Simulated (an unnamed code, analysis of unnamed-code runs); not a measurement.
# Ca_B (0) in a 64-atom cell of BN (F-43m)

Wanted: the geometry of Ca_B at charge 0 in BN (F-43m), and the states that it brings. We take a cell of 64 host atoms with 1 B taken out and 1 Ca put in.

Calculated with the unnamed code; plane-wave PAW DFT, r2SCAN; relaxation and single points of a defect supercell.

### Step 1. The structure

The cell holds 64 atoms: 31 B, 32 N and 1 Ca. Its edges and angles: a = 7.219 Å, b = 7.219 Å, c = 7.219 Å, α = 90.0°, β = 90.0°, γ = 90.0°. It derives from BN (space group F-43m). Nearest the centre at fractional (0.500, 0.500, 0.500): Ca57 at 0.00 Å, N46 at 1.56 Å, N53 at 1.56 Å, N8 at 1.56 Å, N31 at 1.56 Å, B19 at 2.55 Å, B60 at 2.55 Å, B42 at 2.55 Å.

Structure file:

```xyz
64
Lattice="7.2195 0.0000 0.0000 0.0000 0.0000 -7.2195 0.0000 7.2195 0.0000" Properties=species:S:1:pos:R:3 pbc="T T T"
B     0.0000    0.0000    0.0000
B     0.0000    1.8049   -1.8049
B     1.8049    1.8049    0.0000
B     1.8049    0.0000   -1.8049
N     0.9024    2.7073   -0.9024
N     0.9024    0.9024   -2.7073
N     2.7073    0.9024   -0.9024
N     2.7073    2.7073   -2.7073
B     0.0000    3.6097    0.0000
B     0.0000    5.4146   -1.8049
B     1.8049    5.4146    0.0000
B     1.8049    3.6097   -1.8049
N     0.9024    6.3170   -0.9024
N     0.9024    4.5122   -2.7073
N     2.7073    4.5122   -0.9024
N     2.7073    6.3170   -2.7073
B     0.0000    0.0000   -3.6097
B     0.0000    1.8049   -5.4146
B     1.8049    1.8049   -3.6097
B     1.8049    0.0000   -5.4146
N     0.9024    2.7073   -4.5122
N     0.9024    0.9024   -6.3170
N     2.7073    0.9024   -4.5122
N     2.7073    2.7073   -6.3170
B     0.0000    3.6097   -3.6097
B     0.0000    5.4146   -5.4146
B     1.8049    5.4146   -3.6097
B     1.8049    3.6097   -5.4146
N     0.9024    6.3170   -4.5122
N     0.9024    4.5122   -6.3170
N     2.7073    4.5122   -4.5122
N     2.7073    6.3170   -6.3170
B     3.6097    0.0000    0.0000
B     3.6097    1.8049   -1.8049
B     5.4146    1.8049    0.0000
B     5.4146    0.0000   -1.8049
N     4.5122    2.7073   -0.9024
N     4.5122    0.9024   -2.7073
N     6.3170    0.9024   -0.9024
N     6.3170    2.7073   -2.7073
B     3.6097    3.6097    0.0000
B     3.6097    5.4146   -1.8049
B     5.4146    5.4146    0.0000
B     5.4146    3.6097   -1.8049
N     4.5122    6.3170   -0.9024
N     4.5122    4.5122   -2.7073
N     6.3170    4.5122   -0.9024
N     6.3170    6.3170   -2.7073
B     3.6097    0.0000   -3.6097
B     3.6097    1.8049   -5.4146
B     5.4146    1.8049   -3.6097
B     5.4146    0.0000   -5.4146
N     4.5122    2.7073   -4.5122
N     4.5122    0.9024   -6.3170
N     6.3170    0.9024   -4.5122
N     6.3170    2.7073   -6.3170
Ca    3.6097    3.6097   -3.6097
B     3.6097    5.4146   -5.4146
B     5.4146    5.4146   -3.6097
B     5.4146    3.6097   -5.4146
N     4.5122    6.3170   -4.5122
N     4.5122    4.5122   -6.3170
N     6.3170    4.5122   -4.5122
N     6.3170    6.3170   -6.3170
```

Screening for the image-charge correction: ε∞ = 4.61, ε0 = 6.79, computed on the host (DFPT, PBEsol, on the LDA cell), and a cell off the functional's own equilibrium shifts the ionic part.

The cell's shortest repeat is 7.2 Å.

Spin is on, and the cell's moment is fixed at 1 μB.

### Step 2. Geometry, r2SCAN

Random displacements of about 0.05 Å break the site symmetry at the start, so that the relaxation can reach a distorted minimum if there is one. Forces are taken at the zone centre alone. The electron count is odd, so at least one spin is unpaired; this run locks the moment at 1 μB.

Contents of q0_M1.relax_smeared/input.yaml:

```yaml
crystal:
  lattice:
    - [7.21946078, 0.0, 0.0]
    - [0.0, 0.0, -7.21946078]
    - [0.0, 7.21946078, 0.0]
  atoms:
    - { symbol: B, position: [0.0, 0.0, 0.0] }
    - { symbol: B, position: [0.0, 0.25, 0.25] }
    - { symbol: B, position: [0.25, 0.0, 0.25] }
    - { symbol: B, position: [0.25, 0.25, 0.0] }
    - { symbol: "N", position: [0.125, 0.125, 0.375] }
    - { symbol: "N", position: [0.125, 0.375, 0.125] }
    - { symbol: "N", position: [0.375, 0.125, 0.125] }
    - { symbol: "N", position: [0.375, 0.375, 0.375] }
    - { symbol: B, position: [0.0, 0.0, 0.5] }
    - { symbol: B, position: [0.0, 0.25, 0.75] }
    - { symbol: B, position: [0.25, 0.0, 0.75] }
    - { symbol: B, position: [0.25, 0.25, 0.5] }
    - { symbol: "N", position: [0.125, 0.125, 0.875] }
    - { symbol: "N", position: [0.125, 0.375, 0.625] }
    - { symbol: "N", position: [0.375, 0.125, 0.625] }
    - { symbol: "N", position: [0.375, 0.375, 0.875] }
    - { symbol: B, position: [0.0, 0.5, 0.0] }
    - { symbol: B, position: [0.0, 0.75, 0.25] }
    - { symbol: B, position: [0.25, 0.5, 0.25] }
    - { symbol: B, position: [0.25, 0.75, 0.0] }
    - { symbol: "N", position: [0.125, 0.625, 0.375] }
    - { symbol: "N", position: [0.125, 0.875, 0.125] }
    - { symbol: "N", position: [0.375, 0.625, 0.125] }
    - { symbol: "N", position: [0.375, 0.875, 0.375] }
    - { symbol: B, position: [0.0, 0.5, 0.5] }
    - { symbol: B, position: [0.0, 0.75, 0.75] }
    - { symbol: B, position: [0.25, 0.5, 0.75] }
    - { symbol: B, position: [0.25, 0.75, 0.5] }
    - { symbol: "N", position: [0.125, 0.625, 0.875] }
    - { symbol: "N", position: [0.125, 0.875, 0.625] }
    - { symbol: "N", position: [0.375, 0.625, 0.625] }
    - { symbol: "N", position: [0.375, 0.875, 0.875] }
    - { symbol: B, position: [0.5, 0.0, 0.0] }
    - { symbol: B, position: [0.5, 0.25, 0.25] }
    - { symbol: B, position: [0.75, 0.0, 0.25] }
    - { symbol: B, position: [0.75, 0.25, 0.0] }
    - { symbol: "N", position: [0.625, 0.125, 0.375] }
    - { symbol: "N", position: [0.625, 0.375, 0.125] }
    - { symbol: "N", position: [0.875, 0.125, 0.125] }
    - { symbol: "N", position: [0.875, 0.375, 0.375] }
    - { symbol: B, position: [0.5, 0.0, 0.5] }
    - { symbol: B, position: [0.5, 0.25, 0.75] }
    - { symbol: B, position: [0.75, 0.0, 0.75] }
    - { symbol: B, position: [0.75, 0.25, 0.5] }
    - { symbol: "N", position: [0.625, 0.125, 0.875] }
    - { symbol: "N", position: [0.625, 0.375, 0.625] }
    - { symbol: "N", position: [0.875, 0.125, 0.625] }
    - { symbol: "N", position: [0.875, 0.375, 0.875] }
    - { symbol: B, position: [0.5, 0.5, 0.0] }
    - { symbol: B, position: [0.5, 0.75, 0.25] }
    - { symbol: B, position: [0.75, 0.5, 0.25] }
    - { symbol: B, position: [0.75, 0.75, 0.0] }
    - { symbol: "N", position: [0.625, 0.625, 0.375] }
    - { symbol: "N", position: [0.625, 0.875, 0.125] }
    - { symbol: "N", position: [0.875, 0.625, 0.125] }
    - { symbol: "N", position: [0.875, 0.875, 0.375] }
    - { symbol: Ca, position: [0.5, 0.5, 0.5] }
    - { symbol: B, position: [0.5, 0.75, 0.75] }
    - { symbol: B, position: [0.75, 0.5, 0.75] }
    - { symbol: B, position: [0.75, 0.75, 0.5] }
    - { symbol: "N", position: [0.625, 0.625, 0.875] }
    - { symbol: "N", position: [0.625, 0.875, 0.625] }
    - { symbol: "N", position: [0.875, 0.625, 0.625] }
    - { symbol: "N", position: [0.875, 0.875, 0.875] }
  host:
    repeats: [2, 2, 2]
    atoms:
      - { symbol: B, position: [0.0, 0.0, 0.0] }
      - { symbol: B, position: [0.0, 0.5, 0.5] }
      # ... 6 more atoms of the perfect host
basis:
  ecutwfc: 500
  xc_grid: 2
hamiltonian:
  xc: r2scan
kpoints:
  mp_grid: { grid: [1, 1, 1] }
magnetization:
  spin_polarized: true
  initial_magnetization: 1
  spin_locking: { lock_magnetization: hard }
scf:
  occupations: { method: fermi_dirac, width: 0.01 }
  max_iter: 100
output:
  forces: true
  charged_corrections:
    epsilon: 4.61
    static_epsilon: 6.79
    defect_position: [0.5, 0.5, 0.5]
relax:
  f_tol: 0.01
  max_steps: 80
  random_displacement: { amplitude: 0.05, seed: 5457 }
checkpoint:
  write: "../q0_M1.relax_smeared.run"
  compress: false
  write_wavefunctions: true
  write_every: 100000
```

The run is started by

```bash
$ dft run input.yaml --threads 4 --pin off --max-ram 8478MiB --backend cpu --events-out ev --progress --plain --runs-dir out
```

Numbers of over 12 decimals in the logs are rounded to 6 here.

What it wrote:

```text
[... repeated set-up lines and file paths are left out, and long positions are rounded to six places ...]
Warning: This run holds its total moment fixed (magnetization.spin_locking.lock_magnetization: hard) and mixes its density by anderson or broyden (scf.mixing.algorithm, typed or taken by auto). [...]
Engine: dft, aarch64-unknown-linux-gnu
Pseudopotentials: kind: paw
Pseudopotential: B, paw, valence charge 3, recommended cutoff 500 eV (meta_gga), B.paw
Pseudopotential: N, paw, valence charge 5, recommended cutoff 500 eV (meta_gga), N.paw
Pseudopotential: Ca, paw, valence charge 10, recommended cutoff 500 eV (meta_gga), Ca.paw
Functional definition: r2SCAN
  parameter k0 = 0.174
  parameter k1 = 0.065
  parameter a1 = 4.9479
  exchange = r2scan_x(k0 = k0, k1 = k1, a1 = a1)
  correlation = r2scan_c
Crystal: 64 atoms, lattice volume = 376.283 Å³
Basis set: ecut = 500 eV, 9627 PW (Γ), exchange–correlation on 108×108×108 points (8 copies of the dense FFT grid, shifted against one another)
Bands: 196, of which v1, the nominal top of the filled ones, is band 132 counted from 1 (131 counted from 0)
Symmetry: 1 space group operations
k-points: 1
Non-local potential: B, projectors of the file, l = 0: 2, l = 1: 2, l = 2: 1
Non-local potential: N, projectors of the file, l = 0: 2, l = 1: 2, l = 2: 1
Non-local potential: Ca, projectors of the file, l = 0: 3, l = 1: 2, l = 2: 2
PAW form: soft (Blöchl's): semilocal exchange-correlation on the pseudo side does not see the compensation charge
PAW frozen core: B, regenerated for the run's functional (the file was generated under x = pbe(κ = 0.804, μ = 0.219515), c = pbe(β = 0.066725))
PAW frozen core: N, regenerated for the run's functional (the file was generated under x = pbe(κ = 0.804, μ = 0.219515), c = pbe(β = 0.066725))
PAW frozen core: Ca, regenerated for the run's functional (the file was generated under x = pbe(κ = 0.804, μ = 0.219515), c = pbe(β = 0.066725))
PAW one-centre angular grid: B, 302 points (default); XC on 160 Gauss nodes
PAW one-centre angular grid: N, 302 points (default); XC on 160 Gauss nodes
PAW one-centre angular grid: Ca, 302 points (default); XC on 160 Gauss nodes
Initial density: superposition of atomic densities (chi_scale 0.1, normalization cell, long waves kept (reshape's long-wave potential 0.22 eV rms))
Starting moments: Σ|m| = 1 μB on 64 of 64 sites
Initial wavefunctions: pseudopotential atomic-orbital guess
Functional: x = r2scan, c = r2scan; τ floored in thin density (d = 2e-4 eV/Å³)
SCF iter   1: F=—  HF=-19069.801820 eV  |F-HF|=—  |Δ(HF+E_count)|=         —  Δρ=8.36e-2 (↑8.36e-2 ↓8.23e-2)  dr2=1.39e2  dr2_τ=4.98e0  dr2_m=3.35e-2  M=1.000 μB ∫|m|=1.003 μB  β_m=1.20  ethr=3.10e-3  ⟨swp⟩=9.0  Hψ=1958  notcnv=0  defer=92
preconditioner: auto → Resta (q_TF=auto, 2.570 Å⁻¹)  ε∞=3.6  [insulator: Δε(μ)=0.184 eV  Ē_g=19.295 eV  σ=0.010 eV  W_gap=1.00  n_scr=92 (ndim 8)  ℏωp=30.9 eV  f_vac=0.000  D(μ)=0.02/eV (n_scr^D=0)  ε∞_Penn≈3.6]
spin=Collinear: Resta preconditioning applied to the charge; magnetization (m = ρ↑ − ρ↓) channel mixes plain (no charge-response kernel on spin).
SCF iter   2: F=—  HF=-19046.978313 eV  |F-HF|=—  |Δ(HF+E_count)|=    2.28e1  Δρ=5.21e-2 (↑5.21e-2 ↓5.17e-2)  dr2=5.00e1  dr2_τ=2.98e-1  dr2_m=2.07e-3  M=1.000 μB ∫|m|=1.168 μB  β_m=1.20  ethr=3.10e-3  ⟨swp⟩=4.0  Hψ=740  notcnv=0  defer=118  κ⁻¹=1.0e0(r=1)
SCF iter   3: F=—  HF=-19041.213217 eV  |F-HF|=—  |Δ(HF+E_count)|=    5.77e0  Δρ=3.02e-2 (↑2.34e-2 ↓3.02e-2)  dr2=6.50e0  dr2_τ=1.25e-1  dr2_m=2.79e-1  M=1.000 μB ∫|m|=1.311 μB  β_m=1.20  ethr=3.10e-3  ⟨swp⟩=5.0  Hψ=1050  notcnv=0  defer=110  κ⁻¹=6.7e-2(r=2)
SCF iter   4: F=—  HF=-19041.267962 eV  |F-HF|=—  |Δ(HF+E_count)|=   5.47e-2  Δρ=1.97e-2 (↑1.89e-2 ↓1.97e-2)  dr2=3.49e0  dr2_τ=3.21e-2  dr2_m=8.99e-3  M=1.000 μB ∫|m|=1.201 μB  β_m=1.20  ethr=2.47e-3  ⟨swp⟩=2.0  Hψ=600  notcnv=0  defer=110  κ⁻¹=8.8e-3(r=3)
SCF iter   5: F=—  HF=-19041.346421 eV  |F-HF|=—  |Δ(HF+E_count)|=   7.85e-2  Δρ=6.84e-3 (↑6.22e-3 ↓6.84e-3)  dr2=3.71e-1  dr2_τ=9.37e-3  dr2_m=1.68e-2  M=1.000 μB ∫|m|=1.240 μB  β_m=1.20  ethr=1.33e-3  ⟨swp⟩=2.5  Hψ=733  notcnv=0  defer=110  κ⁻¹=2.0e-3(r=4)
SCF iter   6: F=—  HF=-19041.415720 eV  |F-HF|=—  |Δ(HF+E_count)|=   6.93e-2  Δρ=3.68e-3 (↑2.59e-3 ↓3.68e-3)  dr2=1.02e-1  dr2_τ=1.52e-3  dr2_m=4.02e-3  M=1.000 μB ∫|m|=1.183 μB  β_m=1.20  ethr=1.41e-4  ⟨swp⟩=2.5  Hψ=565  notcnv=0  defer=110  κ⁻¹=5.5e-4(r=5)
SCF iter   7: F=—  HF=-19041.413016 eV  |F-HF|=—  |Δ(HF+E_count)|=   2.70e-3  Δρ=1.35e-3 (↑1.26e-3 ↓1.35e-3)  dr2=7.92e-3  dr2_τ=6.97e-4  dr2_m=2.11e-3  M=1.000 μB ∫|m|=1.156 μB  β_m=1.20  ethr=3.86e-5  ⟨swp⟩=3.0  Hψ=658  notcnv=0  defer=110  κ⁻¹=2.5e-4(r=6)
SCF iter   8: F=—  HF=-19041.418865 eV  |F-HF|=—  |Δ(HF+E_count)|=   5.85e-3  Δρ=1.11e-3 (↑7.71e-4 ↓1.11e-3)  dr2=6.41e-3  dr2_τ=2.28e-4  dr2_m=6.32e-4  M=1.000 μB ∫|m|=1.157 μB  β_m=1.20  ethr=3.01e-6  ⟨swp⟩=3.0  Hψ=566  notcnv=0  defer=110  κ⁻¹=2.1e-5(r=7)
SCF iter   9: F=—  HF=-19041.419514 eV  |F-HF|=—  |Δ(HF+E_count)|=   6.50e-4  Δρ=5.28e-4 (↑5.28e-4 ↓5.02e-4)  dr2=1.38e-3  dr2_τ=5.79e-5  dr2_m=1.97e-5  M=1.000 μB ∫|m|=1.155 μB  β_m=1.20  ethr=2.44e-6  ⟨swp⟩=2.5  Hψ=576  notcnv=0  defer=110  κ⁻¹=1.2e-5(r=8)
[...]
relax step  14: F+E_penalty+E_count = -19059.66372655 eV  Δ(F+E_penalty+E_count) = +4.054e-4 eV  max|allowed force component| = 8.608e-2 eV/Å  Δτ_max = 0.0032 Å  (7 SCF iters, dr2 threshold 4.69e-7 eV, rejected (line search))
relax step  15: F+E_penalty+E_count = -19059.66442478 eV  Δ(F+E_penalty+E_count) = -2.928e-4 eV  max|allowed force component| = 2.138e-2 eV/Å  Δτ_max = 0.0016 Å  (8 SCF iters, accepted)
relax step  16: F+E_penalty+E_count = -19059.66453766 eV  Δ(F+E_penalty+E_count) = -1.129e-4 eV  max|allowed force component| = 9.934e-3 eV/Å  Δτ_max = 0.0115 Å  (8 SCF iters, dr2 threshold 1.70e-7 eV, accepted)
[...]
relax step  17: F+E_penalty+E_count = -19059.66453767 eV  Δ(F+E_penalty+E_count) = -5.133e-9 eV  max|allowed force component| = 9.954e-3 eV/Å  Δτ_max = 0.0000 Å  (2 SCF iters, accepted)
NSCF: frozen V_eff on 1 k-points
the band table was solved once a step of the walk had ended and its energy, with any forces and stress, was formed, with the checks that follow a solve (1846 applications of the Hamiltonian). They found nothing against the state; [...]
iter 1 solved again at ethr=6.61e-12 eV; its pass at ethr=3.10e-3 eV (dr2=1.74e-8 eV) is discarded
SCF iter   1: F=—  HF=-19059.664538 eV  |F-HF|=—  |Δ(HF+E_count)|=         —  Δρ=1.80e-6 (↑1.78e-6 ↓1.80e-6)  dr2=1.74e-8  dr2_τ=6.82e-10  dr2_m=3.87e-11  M=1.000 μB ∫|m|=1.205 μB  β_m=1.20  ethr=6.61e-12  ⟨swp⟩=1.0  Hψ=1092  notcnv=0
SCF iter   2: F=-19059.664538 eV  HF=-19059.664538 eV  |F-HF|=6.17e-9  |Δ(HF+E_count)|=   4.74e-9  Δρ=1.32e-6 (↑1.32e-6 ↓1.32e-6)  dr2=9.20e-9  dr2_τ=3.84e-10  dr2_m=1.76e-11  M=1.000 μB ∫|m|=1.205 μB  ethr=6.61e-12  ⟨swp⟩=2.0  Hψ=663  notcnv=0
SCF 18 converged in 2 iterations: F = -19059.664538 eV  dr2 = 9.20e-9
NSCF: frozen V_eff on 1 k-points
the band table was solved once a step of the walk had ended and its energy, with any forces and stress, was formed, with the checks that follow a solve (1441 applications of the Hamiltonian). They found nothing against the state; [...]
SCF converged after 2 iterations
Stability not checked: this state was not tested for a lower state beside it, because the mixer in use, unlike msr1, does not test its closes by its own steps (another_mixer; see scf.mixing.algorithm and scf.lower_state_search)
Magnetization: 1.0000 μB (132.0000 up, 131.0000 down)
Absolute magnetization: 1.2102 μB (∫|ρ↑−ρ↓|, with the PAW one-centre terms)
Spin contamination: 0.0048 ħ² per cell (⟨S²⟩ above its minimum at these occupations)
Per-site moments (μB) at R_I (Å): [(-0.000271617, 0.642568), (0.000248921, 0.639955), (-0.000719517, 0.638565), [... 61 left out ...]
Free energy (F): -19059.664538 eV
Harris-Foulkes:  -19059.664538 eV  (|F-HF|=6.17e-9)
Internal energy: -19059.664538 eV  (E = F + TS)
E sigma→0 (E₀):  -19059.664538 eV
Fermi energy:    12.323810 (↑ 14.158624, ↓ 12.323809) eV
--- Per-component energies (eV) ---
  E_band       = 740.571139
  E_kinetic    = 6256.336761
  E_local      = -6051.247028  (includes V_loc(G=0)·N_el)
  E_nonlocal   = 1851.600488
  E_hartree    = 1760.781338
  E_xc         = -3075.680639
  E_vxc        = -4264.546446  (∫ρ·V_xc dr)
  E_paw        = -7494.176665  (= ΣΔE_a)
  E_vpaw       = -807.578235  (= ΣTr[D̂ρ^β])
  E_aug_tail   = 0.000566  (compensation charges beyond the density's cutoff)
  E_vtau       = 234.442282  (kinetic-family band-sum trace: ∫τ·v_τ [+ j·A + Jᵃ·Aᵃ] dr)
  E_ewald      = -12305.540922
  E_core_change = -1.738436  (= ΣΔE_core)
  E_smearing   = -0.000000  (= −TS)
  E_closure    = 0.000000  (closes the sum)
  Σ components = -19059.664538   (vs F -19059.664538, Δ=0.00e0)
--- Forces (eV/Å), atoms counted from 1 ---
  atom   1  B      0.00054564     0.00054669    -0.00006811
  atom   2  B      0.00125636     0.00098174    -0.00085942
  [... 5 atoms left out ...]
  atom   8  N      0.00423205    -0.00413972     0.00356489
  [... 3 atoms left out ...]
  atom  12  B      0.00204669    -0.00145477    -0.00026451
  [... 6 atoms left out ...]
  atom  19  B      0.00230451     0.00094453     0.00175134
  [... 7 atoms left out ...]
  atom  27  B     -0.00394285     0.00334952    -0.00084639
  [... 3 atoms left out ...]
  atom  31  N     -0.00249185    -0.00264253    -0.00291574
  [... 10 atoms left out ...]
  atom  42  B      0.00118216    -0.00304812    -0.00041739
  [... 3 atoms left out ...]
  atom  46  N      0.00466925    -0.00821807     0.00701201
  [... 6 atoms left out ...]
  atom  53  N      0.00422974    -0.00667410     0.00738441
  [... 3 atoms left out ...]
  atom  57  Ca     0.01000969    -0.00236404     0.00356211
  [... 2 atoms left out ...]
  atom  60  B     -0.00062162     0.00411279     0.00243842
  [... 4 atoms left out ...]
  max |Σ_I F_I| component: 2.78e-3 eV/Å
--- Band table (eV) ---
  k-point 0 ↑: bands = ["-26.9028", "-9.9798", "-9.4842", "-8.7604", [... 188 left out ...] "24.6460", "24.7365", "24.7375", "24.8667"]
  k-point 0 ↓: bands = ["-26.8082", "-9.8973", "-9.1808", "-8.7136", [... 188 left out ...] "24.6466", "24.7407", "24.7416", "24.9275"]
--- Relaxed structure (17 steps of the walk, 13 accepted, 0 SCFs on fresh bases) ---
  F+E_penalty+E_count = -19059.66453767 eV   max|allowed force component| = 9.954e-3 eV/Å
  atoms:
    - { symbol: B, position: [0.000347, 0.000609, -3.0420712409180354e-5] }
    - { symbol: B, position: [-0.000437, 0.249387, 0.248748] }
    [... 5 atoms left out ...]
    - { symbol: N, position: [0.351310, 0.346347, 0.345722] }
    [... 3 atoms left out ...]
    - { symbol: B, position: [0.247423, 0.244620, 0.492665] }
    [... 6 atoms left out ...]
    - { symbol: B, position: [0.247420, 0.493288, 0.243981] }
    [... 7 atoms left out ...]
    - { symbol: B, position: [0.241590, 0.503350, 0.758825] }
    [... 3 atoms left out ...]
    - { symbol: N, position: [0.334695, 0.666419, 0.665860] }
    [... 10 atoms left out ...]
    - { symbol: B, position: [0.507644, 0.244754, 0.752871] }
    [... 3 atoms left out ...]
    - { symbol: N, position: [0.654279, 0.346722, 0.648877] }
    [... 6 atoms left out ...]
    - { symbol: N, position: [0.654367, 0.649547, 0.346004] }
    [... 3 atoms left out ...]
    - { symbol: Ca, position: [0.487910, 0.512535, 0.511740] }
    [... 2 atoms left out ...]
    - { symbol: B, position: [0.756249, 0.753495, 0.492695] }
    [... 4 atoms left out ...]
```

Wall time 4 min (4 threads of Arm Neoverse V2, shared host); peak memory 0.97 GiB; 12 min of CPU time.

Step by step:

```csv
step,energy less that of the first step (eV),largest force component (eV/Å)
1,0.0000,14.3750
2,-12.9291,7.4916
3,-17.6878,1.9619
4,-18.2255,0.2657
5,-18.2361,0.1268
6,-18.2302,0.2836
7,-18.2397,0.0450
8,-18.2405,0.0489
9,-18.2426,0.0567
10,-18.2425,0.0700
11,-18.2426,0.0567
12,-18.2426,0.0655
13,-18.2428,0.0351
14,-18.2424,0.0861
15,-18.2431,0.0214
16,-18.2432,0.0099
17,-18.2432,0.0100
```

Relaxation steps 6, 10, 12, 14 were tried and not accepted.

The atoms that moved most (Å, from the sites as typed, ahead of the random displacement, the mean shift of all atoms taken out):

```csv
atom,dx,dy,dz,length
N31,-0.293,0.295,-0.294,0.509
N8,-0.173,-0.211,0.212,0.346
N53,0.210,-0.209,-0.172,0.343
N46,0.209,0.172,0.209,0.342
Ca57,-0.089,0.085,-0.086,0.150
B28,-0.063,0.020,-0.064,0.092
B27,-0.063,0.064,-0.019,0.092
B58,-0.019,0.063,-0.063,0.091
```

The largest force component ends at 0.0100 eV/Å, within the tolerance of 0.01 eV/Å. The energy fell by 18.24 eV, counted from the randomly displaced start.

Neighbours of Ca57 at the end:

```csv
atom,distance (Å)
N31,1.922
N8,1.962
N53,1.963
N46,1.964
B28,2.519
B27,2.520
B58,2.522
B19,2.602
B12,2.603
B50,2.604
B42,2.605
B60,2.607
B59,2.608
```

(Continued in part 2 of 3.)

[Logs are printed without paths, hosts, clocks, repeated set-up lines and the standing remarks that a program may print on its own settings, such as how far it seeks lower states.]

[Hosts, paths, dates, database ids (printed as entryN), source tags and the programs' standing remarks are cut or masked in the printed files.]

[A defect's name tells the site on which it was built; relaxed atoms can leave that site.]

[For some hosts the program warned that the k-mesh of the response run may be too coarse for force constants and the static dielectric constant; such warnings are not shown here.]
